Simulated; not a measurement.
# Cost against accuracy in the optics of CaH2O2 (model structure)

How far do the settings move the optical read-outs of CaH2O2 (model structure)? The structure is a model built here, which may or may not match a known phase.

Main program and level: unnamed code; DFT, PBE, plane-wave PAW, default files, scalar-relativistic, independent-particle optical response without local fields.

This is a report of a sequence of runs, with most program output left out.

## (1) The structure

The cell holds 5 atoms: 1 Ca, 2 O and 2 H. Its edges and angles: a = 3.480 Å, b = 3.480 Å, c = 32.489 Å, α = 90.0°, β = 90.0°, γ = 59.8°. All Mg replaced by Ca in a single layer of MgH2O2. Vacuum lies along c. The height across the vacuum is the one that the program set for its solve, not the one typed.

## (2) Relaxation

Spectra hang on bond lengths, so the cell is first brought to its minimum.

This step: DFT, PBE, plane-wave PAW, default files, scalar-relativistic, relaxation.

Contents of input.yaml:

```yaml
crystal:
  lattice:
    - [3.47987877, 0.0, 0.0]
    - [1.75146836, 3.00697768, 0.0]
    - [0.0, 0.0, 19.97103023]
  atoms:
    - { symbol: Ca, position: [0.32734111, 0.33081311, 0.5] }
    - { symbol: O, position: [0.0, 0.0, 0.55747836] }
    - { symbol: O, position: [0.65815421, 0.65815421, 0.44252164] }
    - { symbol: H, position: [0.91421383, 0.07616783, 0.60876819] }
    - { symbol: H, position: [0.58198638, 0.74394038, 0.39123181] }
  periodic: [true, true, false]
kpoints:
  mp_grid: { grid: [9, 9, 1] }
scf:
  occupations: { method: fermi_dirac, width: 0.05 }
hamiltonian:
  xc: pbe
  pseudopotentials: { kind: paw }
output:
  forces: true
  stress: true
relax:
  f_tol: 0.02
  max_steps: 50
  cell: {}
```

Launch:

```
$ dft run input.yaml --threads 4 --pin off --max-ram 8192MiB --backend cpu --events-out ev --progress --plain --runs-dir out
```

The job ended after 19 s (4 threads of Intel Xeon 6975P-C (Granite Rapids), shared host; peak memory 0.69 GiB).

With the open boundary the program solves in a cell lengthened to 32.5 Å along the normal; volumes below are of that cell.

Step by step:

```tsv
step	energy less that of the first step (eV)	largest force component (eV/Å)	volume (Å³)
1	0.0000	3.6431	339.96
2	-0.4081	1.4729	356.93
3	-0.4415	0.7836	369.60
4	-0.4601	0.4654	370.05
5	-0.2436	2.6289	369.47
6	-0.4721	0.0253	366.66
7	-0.4725	0.0007	366.18
8*	-0.4971	0.0038	366.18
9	-0.4965	0.0047	369.88
10	-0.4960	0.0015	370.84
11*	-0.4988	0.0022	370.84
```

Relaxation steps marked * repeat the geometry before them on a plane-wave basis chosen anew for their cell, so energy and pressure can jump there. Relaxation step 5 was tried and not accepted.

The run keeps the 2 symmetry operations that it works with, so distortions that break them were not tested.

```tsv
cell as run	before	after	change
a (Å)	3.480	3.631	+4.3 %
b (Å)	3.480	3.631	+4.3 %
γ (°)	59.78	59.99	+0.4 %
```

The atoms that moved most (Å, along periodic axes as changes of fractional coordinates times the final cell, across vacuum about the mean position):

```tsv
atom	dx	dy	dz	length
H4	0.090	-0.150	-0.072	0.190
H5	0.084	-0.154	0.072	0.190
O3	-0.036	0.116	0.015	0.123
O2	-0.082	0.090	-0.015	0.123
Ca1	-0.056	0.098	0.000	0.113
```

The relaxed structure:

```xyz
5
Lattice="3.6306 -0.0066 0.0000 1.8216 3.1406 0.0000 0.0000 0.0000 32.4889" Properties=species:S:1:pos:R:3
Ca    1.7350    1.1343    9.9855
O    -0.0823    0.0898   11.1186
O     3.5523    2.1789    8.8524
H     3.5482    0.0831   12.0854
H     3.5523    2.1789    7.8857
```

The relaxation ends with a largest force component of 0.0022 eV/Å.

## (3) Spectrum

The spectrum is a sum over vertical transitions between filled and empty bands at the fixed density, so many empty bands are needed.

This step: DFT, PBE, plane-wave PAW, default files, scalar-relativistic, independent-particle optical response without local fields.

Contents of input.yaml:

```yaml
crystal:
  lattice:
    - [3.6306187688, -0.0066456297, 0.0]
    - [1.8215952507, 3.1405775824, 0.0]
    - [0.0, 0.0, 19.2]
  atoms:
    - { symbol: Ca, position: [0.2963369634, 0.3618172486, 0.5] }
    - { symbol: O, position: [-0.0369769352, 0.0285065926, 0.559017004] }
    - { symbol: O, position: [0.6296476194, 0.6951311472, 0.440982996] }
    - { symbol: H, position: [0.9630198058, 0.0284861354, 0.6093674806] }
    - { symbol: H, position: [0.6296680766, 0.6951344062, 0.3906325194] }
kpoints:
  mp_grid: { grid: [8, 8, 1] }
scf:
  occupations: { method: fixed }
hamiltonian:
  xc: pbe
  pseudopotentials: { kind: paw }
output:
  optics:
    e_range: [0, 20]
    de: 0.05
    sigma: 0.15
    nscf_kmesh: { grid: [12, 12, 1] }
    bands: { spectra_wanted_up_to: 20 }
```

Elapsed: 15 s, on 4 threads; peak memory 1.3 GiB; 55 s of CPU time.

Read-outs, printed or worked out from the files:

| Quantity | Value |
| --- | --- |
| static polarisability along x | 0.6842 Å |
| onset (0.5 % absorbance, or the direct gap if higher) | 3.728 eV |
| strongest absorbance peak | 10.30 eV |
| peak absorbance | 9.710 % |
| least direct gap on the mesh | 3.715 eV |
| bands summed | 79 |
| spectra valid up to | 24.88 eV |
| program's estimate of the k-sum error in Im epsilon | 0.07 % |
| electrons in the f-sum | 14.11 |

Absorbance of the free sheet, E ∥ x or y against photon energy; read off at these points:

```tsv
photon energy (eV)	absorbance of the free sheet, E ∥ x or y (%)
3.00	0
3.50	0.0190
4.00	0.816
4.50	0.608
5.00	0.708
5.50	0.974
6.00	0.857
6.50	1.20
7.00	3.00
7.50	4.59
8.00	5.18
8.50	3.76
9.00	3.41
9.50	5.15
10.00	6.80
10.30	9.71
10.50	9.06
11.00	5.08
11.50	3.80
11.85	4.82
12.00	4.06
12.50	3.02
13.00	3.13
13.25	4.10
13.50	3.56
14.00	4.29
14.30	5.12
14.50	4.00
15.00	3.17
15.50	2.90
16.00	2.98
16.50	2.58
17.00	2.64
17.50	3.25
18.00	2.77
18.50	3.59
19.00	3.67
19.50	3.16
20.00	3.15
```

The most distinct maxima of the absorbance of the free sheet, E ∥ x or y lie at 7.95, 10.30, 11.85 and 14.30 eV, the highest at 10.3 eV. 

## (4) Coarser mesh, 6×6×1

The spectrum is a sum over the zone, so the mesh is the first thing to converge.

input.yaml: that of step 3 with these lines changed.

```diff
@@ -23,3 +23,3 @@
     sigma: 0.15
-    nscf_kmesh: { grid: [12, 12, 1] }
+    nscf_kmesh: { grid: [6, 6, 1] }
     bands: { spectra_wanted_up_to: 20 }
```

Run time: 6.1 s. Hardware: 4 threads; peak memory 0.93 GiB.

This step gave:

| Property | Result |
| --- | --- |
| program's estimate of the k-sum error in Im epsilon | 0.08 % |
| electrons in the f-sum | 14.12 |

The runs together. Table of absorbance of the free sheet by photon energy; read off at these points:

```tsv
photon energy (eV)	base run (%)	coarser mesh, 6×6×1 (%)
3.00	0	0
3.50	0.0190	0.0190
4.00	0.816	0.815
4.50	0.608	0.608
5.00	0.708	0.708
5.50	0.974	0.974
6.00	0.857	0.857
6.50	1.20	1.20
7.00	3.00	3.00
7.50	4.59	4.59
8.00	5.18	5.18
8.50	3.76	3.76
9.00	3.41	3.41
9.50	5.15	5.15
10.00	6.80	6.80
10.30	9.71	9.71
10.50	9.06	9.06
11.00	5.08	5.08
11.50	3.80	3.80
11.85	4.82	4.82
12.00	4.06	4.06
12.50	3.02	3.02
13.00	3.13	3.13
13.25	4.10	4.10
13.50	3.56	3.56
14.00	4.29	4.29
14.30	5.12	5.13
14.50	4.00	4.00
15.00	3.17	3.17
15.50	2.90	2.91
16.00	2.98	2.98
16.50	2.58	2.58
17.00	2.64	2.64
17.50	3.25	3.25
18.00	2.77	2.77
18.50	3.59	3.59
19.00	3.67	3.67
19.50	3.16	3.16
20.00	3.15	3.15
```

The static polarisability stays at 0.684 Å, the least direct gap stays at 3.72 eV, the onset stays at 3.73 eV and the strongest peak stays at 10.3 eV, in 42 % of the base run's time.

## (5) Scissors of 0.8 eV

A scissors shift moves all empty bands up rigidly, as a cheap stand-in for the quasiparticle correction.

input.yaml: that of step 4 with these lines changed.

```diff
@@ -23,3 +23,4 @@
     sigma: 0.15
-    nscf_kmesh: { grid: [6, 6, 1] }
+    scissors: 0.8
+    nscf_kmesh: { grid: [12, 12, 1] }
     bands: { spectra_wanted_up_to: 20 }
```

Elapsed: 13 s, on 4 threads; peak memory 1.2 GiB.

Read-outs, printed or worked out from the files:

| Quantity | Value |
| --- | --- |
| static polarisability along x | 0.6331 Å |
| onset (0.5 % absorbance, or the direct gap if higher) | 4.515 eV |
| strongest absorbance peak | 11.10 eV |
| peak absorbance | 10.38 % |
| least direct gap on the mesh | 4.515 eV |
| bands summed | 75 |
| spectra valid up to | 25.06 eV |
| program's estimate of the k-sum error in Im epsilon | 0.07 % |
| electrons in the f-sum | 13.84 |

The runs together. Table of absorbance of the free sheet by photon energy; read off at these points:

```tsv
photon energy (eV)	base run (%)	scissors of 0.8 eV (%)
3.00	0	0
3.50	0.0190	0
4.00	0.816	0
4.50	0.608	0.495
5.00	0.708	0.856
5.50	0.974	0.645
6.00	0.857	1.17
6.50	1.20	1.05
7.00	3.00	0.945
7.50	4.59	1.83
8.00	5.18	5.32
8.50	3.76	5.02
8.75	3.05	5.73
9.00	3.41	5.11
9.50	5.15	3.43
10.00	6.80	4.46
10.30	9.71	5.56
10.50	9.06	5.41
11.00	5.08	10.0
11.10	4.09	10.4
11.50	3.80	9.43
11.85	4.82	4.81
12.00	4.06	3.95
12.50	3.02	4.66
13.00	3.13	3.12
13.25	4.10	3.22
13.50	3.56	2.89
14.00	4.29	4.31
14.30	5.12	3.77
14.50	4.00	3.44
15.00	3.17	5.29
15.50	2.90	3.50
16.00	2.98	3.15
16.50	2.58	3.28
17.00	2.64	2.82
17.50	3.25	2.83
18.00	2.77	2.82
18.50	3.59	3.44
19.00	3.67	3.11
19.50	3.16	3.79
20.00	3.15	3.57
```

The static polarisability goes from 0.684 to 0.633 Å, the least direct gap goes from 3.72 to 4.52 eV, the onset goes from 3.73 to 4.52 eV and the strongest peak goes from 10.3 to 11.1 eV, at about the same cost.

## (6) The ladder

Times are for 4 threads of Intel Xeon 6975P-C (Granite Rapids), shared host. Results by setting:

```tsv
no.	run	static polarisability along x (Å)	least direct gap on the mesh (eV)	onset (0.5 % absorbance, or the direct gap if higher) (eV)	strongest absorbance peak (eV)	time	memory (GiB)
1	spectrum	0.6842	3.715	3.728	10.30	15 s	1.3
2	coarser mesh, 6×6×1	0.6842	3.715	3.728	10.30	6.1 s	0.93
3	scissors of 0.8 eV	0.6331	4.515	4.515	11.10	13 s	1.2
```

## (7) Summary of results

- static polarisability along x: 0.684 Å
- onset (0.5 % absorbance, or the direct gap if higher): 3.73 eV
- strongest absorbance peak: 10.3 eV
- peak absorbance: 9.71 %

In words: The static polarisability moves most in “scissors of 0.8 eV” (-7 %). It changes by under 1 % in “coarser mesh, 6×6×1”. In the base run the highest peak of the absorbance is 9.7 % of normally incident light, at 10.30 eV (E ∥ x, up to 20 eV). Across the runs of step 6 the static polarisability along x runs from 0.633 Å (scissors of 0.8 eV) to 0.684 Å (coarser mesh, 6×6×1), while the wall time spans a factor of 2.4. Excitons and phonon-assisted transitions are missing, and so are local fields; PBE gaps are as a rule too small, which pulls the onset down and the polarisability up. In the base run ε includes the program's bounded estimate of what the bands above those summed add. In the base run the cell is 19.2 Å high, and the in-plane polarisability is (ε − 1) times that height over 4π; a run in another cell uses its own height.

[Logs are printed without paths, hosts, clocks, repeated set-up lines and the standing remarks that a program may print on its own settings, such as how far it seeks lower states.]

[Hosts, paths, dates, database ids (printed as entryN), source tags and the programs' standing remarks are cut or masked in the printed files.]
